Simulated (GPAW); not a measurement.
# RbBr: what the settings do to the optical spectrum, part 2 of 2

How far do the settings move the optical read-outs of RbBr? The cell comes from an older database entry, whose edges can differ from later determinations, mostly by under a per cent.

GPAW 26.7.0; DFT, LDA, plane-wave PAW (GPAW data sets), scalar-relativistic, RPA, optical limit.

So far, electronic dielectric constant ε∞, mean over x, y and z (by symmetry where fewer were run): step 4 (dielectric function, RPA) 2.47.

The database entry behind the starting cell differs from later determinations by our own check (about 0.5 % short), so it need not match the best structure at ambient conditions.

**7. Bootstrap kernel with scissors of 1 eV (continued)**

Level of this step: DFT, LDA, plane-wave PAW (GPAW data sets), scalar-relativistic, linear-response TDDFT with the bootstrap kernel, optical limit (GPAW).

The runs together. Table of Im ε by photon energy; read off at these points:

| photon energy (eV) | base run | bootstrap kernel with scissors of 1 eV |
| --- | --- | --- |
| 0.00 | 0 | 0 |
| 0.50 | 0.00224 | 0.00294 |
| 1.00 | 0.00465 | 0.00607 |
| 1.50 | 0.00747 | 0.00962 |
| 2.00 | 0.0110 | 0.0139 |
| 2.50 | 0.0161 | 0.0195 |
| 3.00 | 0.0243 | 0.0274 |
| 3.50 | 0.0430 | 0.0395 |
| 4.00 | 0.184 | 0.0617 |
| 4.50 | 0.549 | 0.118 |
| 5.00 | 0.801 | 0.615 |
| 5.50 | 0.890 | 1.91 |
| 6.00 | 1.48 | 2.80 |
| 6.50 | 2.08 | 3.54 |
| 6.66 | 2.27 | 4.75 |
| 7.00 | 3.25 | 4.18 |
| 7.50 | 1.93 | 4.27 |
| 8.00 | 1.06 | 2.95 |
| 8.50 | 1.54 | 2.03 |
| 9.00 | 2.39 | 1.51 |
| 9.50 | 2.69 | 2.93 |
| 9.62 | 2.72 | 3.06 |
| 9.89 | 2.37 | 3.31 |
| 10.00 | 2.21 | 3.17 |
| 10.50 | 1.57 | 2.36 |
| 11.00 | 1.04 | 1.59 |
| 11.50 | 0.947 | 1.08 |
| 12.00 | 0.734 | 0.794 |
| 12.50 | 0.757 | 0.766 |
| 13.00 | 0.441 | 0.642 |
| 13.50 | 0.306 | 0.676 |
| 14.00 | 0.442 | 0.428 |
| 14.50 | 0.761 | 0.338 |

ε∞ goes from 2.47 to 2.90, the main peak goes from 6.98 to 6.64 eV and the centre of weight of the strongest loss peak goes from 11.6 to 12.3 eV, at about the same cost with the bands' step included (this step alone took 19 s, against 18 s). Kernel and scissors change together here, so their effects are mixed.

**8. Broadening, 0.02 eV**

The broadening is typed; it stands in for lifetimes and for the finite mesh, and it sets peak heights.

This step: DFT, LDA, plane-wave PAW (GPAW data sets), scalar-relativistic, RPA, optical limit (GPAW 26.7.0).

Contents of df.py:

```python
from gpaw.response.df import DielectricFunction

df = DielectricFunction('full.gpw', frequencies={'type': 'nonlinear', 'domega0': 0.03, 'omega2': 8},
                        ecut=50,
                        eta=0.02,
                        nbands=47,
                        txt='df.txt')
for direction in ['x']:
    df.get_dielectric_function(xc='RPA', direction=direction, filename=f'df_{direction}.csv')
```

On the command line:

```console
OMP_NUM_THREADS=1 python df.py
```

Numbers of over 12 decimals in the logs are rounded to 6 here.

What it wrote:

```text
Using integrator: PointIntegrator
NonLinearFrequencyDescriptor(from 0.000 to 59.990 eV, 488 points)
Nonperiodic BCs:  [False False False]
Using integrator: PointIntegrator
NonLinearFrequencyDescriptor(from 0.000 to 59.990 eV, 488 points)
Nonperiodic BCs:  [False False False]

Calculating chi0 body with:
    Ground state adapter containing:
    Number of spins: 1
    Number of kpoints: 1728
    Number of irreducible kpoints: 72
    Number of completely occupied states: 8
    Number of partially occupied states: 8

    Linear response parametrization:
    q_c: [0.0, 0.0, 0.0]
[...]
Calculating chi0 optical extensions with:
    Ground state adapter containing:
    Number of spins: 1
    Number of kpoints: 1728
    Number of irreducible kpoints: 72
    Number of completely occupied states: 8
    Number of partially occupied states: 8

    Linear response parametrization:
    Number of frequency points: 488
    Planewave cutoff: 50.0
    Number of bands: 47
    Number of planewaves: 59
    Broadening (eta): 0.02
Integrating chi0 head and wings.

Symmetries of q_c:
    Direct symmetries (Uq -> q): 48
    Indirect symmetries (TUq -> q): 0
In total 48 allowed symmetries.

72 groups of equivalent kpoints. 95.833333% reduction.

Integral kind: spectral function wings
```

The job ended after 19 s (1 thread of Arm Neoverse V1, shared host; peak memory 0.29 GiB).

Numbers from this step:

```
electronic dielectric constant ε∞, mean over x, y and z (by symmetry where fewer were run) : 2.466
centre of weight of the strongest loss peak in the window                                  : 11.60 eV
```

The sum runs over mesh points 0.13 Å⁻¹ apart with no interpolation, so peaks are partly noise of the mesh and static values carry its error.

The Im ε has structure finer than the step of the table below, so its rows give means over 0.5 eV, whole bins alone (the curve runs from 0 to 15.0 eV). Peaks (eV: height): base run 6.99: 3.30, 9.62: 2.72; broadening, 0.02 eV 5.27: 1.44, 5.71: 1.97, 6.99: 4.47, 7.50: 2.44, 8.64: 2.21, 9.82: 3.11, 10.10: 2.60.

The runs together. The Im ε by photon energy; means over each step:

| photon energy (eV) | base run | broadening, 0.02 eV |
| --- | --- | --- |
| 0.5 | 0.00225 | 4.5e-4 |
| 1.0 | 0.00467 | 9.3e-4 |
| 1.5 | 0.00750 | 0.00150 |
| 2.0 | 0.0111 | 0.00222 |
| 2.5 | 0.0162 | 0.00324 |
| 3.0 | 0.0247 | 0.00495 |
| 3.5 | 0.0456 | 0.00925 |
| 4.0 | 0.230 | 0.224 |
| 4.5 | 0.545 | 0.545 |
| 5.0 | 0.738 | 0.710 |
| 5.5 | 1.04 | 1.03 |
| 6.0 | 1.54 | 1.52 |
| 6.5 | 2.13 | 2.16 |
| 7.0 | 2.81 | 3.14 |
| 7.5 | 1.77 | 1.76 |
| 8.0 | 1.10 | 0.931 |
| 8.5 | 1.53 | 1.50 |
| 9.0 | 2.32 | 2.41 |
| 9.5 | 2.69 | 2.84 |
| 10.0 | 2.29 | 2.39 |
| 10.5 | 1.61 | 1.63 |
| 11.0 | 1.06 | 0.970 |
| 11.5 | 0.935 | 0.926 |
| 12.0 | 0.767 | 0.736 |
| 12.5 | 0.729 | 0.751 |
| 13.0 | 0.469 | 0.437 |
| 13.5 | 0.327 | 0.265 |
| 14.0 | 0.450 | 0.402 |
| 14.5 | 0.774 | 0.777 |

ε∞ stays at 2.47 and the centre of weight of the strongest loss peak stays at 11.6 eV, at about the same cost with the bands' step included (this step alone took 19 s, against 18 s).

**9. Cost and result**

Missteps, static runs and runs along another axis are left out of this table.

Times include the step that made the bands; memory is that of the last step alone.

Times are for 1 thread of Arm Neoverse V1, shared host. Results by setting:

| no. | run | electronic dielectric constant ε∞, mean over x, y and z (by symmetry where fewer were run) | centre of weight of the strongest loss peak in the window (eV) | time | memory (GiB) |
| --- | --- | --- | --- | --- | --- |
| 1 | dielectric function, RPA | 2.466 | 11.61 | 2.7 min | 0.29 |
| 2 | local-field cutoff, 130 eV | 2.456 | 11.66 | 3.2 min | 2.0 |
| 3 | bootstrap kernel with scissors of 1 eV | 2.901 | 12.29 | 2.7 min | 0.29 |
| 4 | broadening, 0.02 eV (k not converged) | 2.466 | 11.60 | 2.7 min | 0.29 |

**10. Outcome**

| Quantity | Value |
| --- | --- |
| electronic dielectric constant ε∞, mean over x, y and z (by symmetry where fewer were run) (RPA) | 2.47 |
| main peak of Im epsilon, first axis | 6.98 eV |
| centre of weight of the strongest loss peak in the window, first axis | 11.6 eV |

ε∞, missteps apart, moves most in “bootstrap kernel with scissors of 1 eV” (+18 %). It changes by under 1 % in “local-field cutoff, 130 eV” and “broadening, 0.02 eV”. On the mesh the gap is 3.95 eV and the least direct gap 3.95 eV. Across the runs of step 9 the electronic dielectric constant ε∞, mean over x, y and z (by symmetry where fewer were run) runs from 2.46 (local-field cutoff, 130 eV) to 2.90 (bootstrap kernel with scissors of 1 eV). In the base spectrum excitons and phonon-assisted transitions are missing; LDA gaps are as a rule too small, which pulls the onset down and ε∞ up. Long-range and bootstrap kernels model the attraction of electron and hole only roughly. The sum runs over mesh points, so small or evenly spaced maxima can still be ripples of the mesh.

[Machine, clock and banner lines and Python warnings are left out of the logs.]

[Logs are printed without paths, hosts, clocks, repeated set-up lines and the standing remarks that a program may print on its own settings, such as how far it seeks lower states.]

[Hosts, paths, dates, database ids (printed as entryN), source tags and the programs' standing remarks are cut or masked in the printed files.]
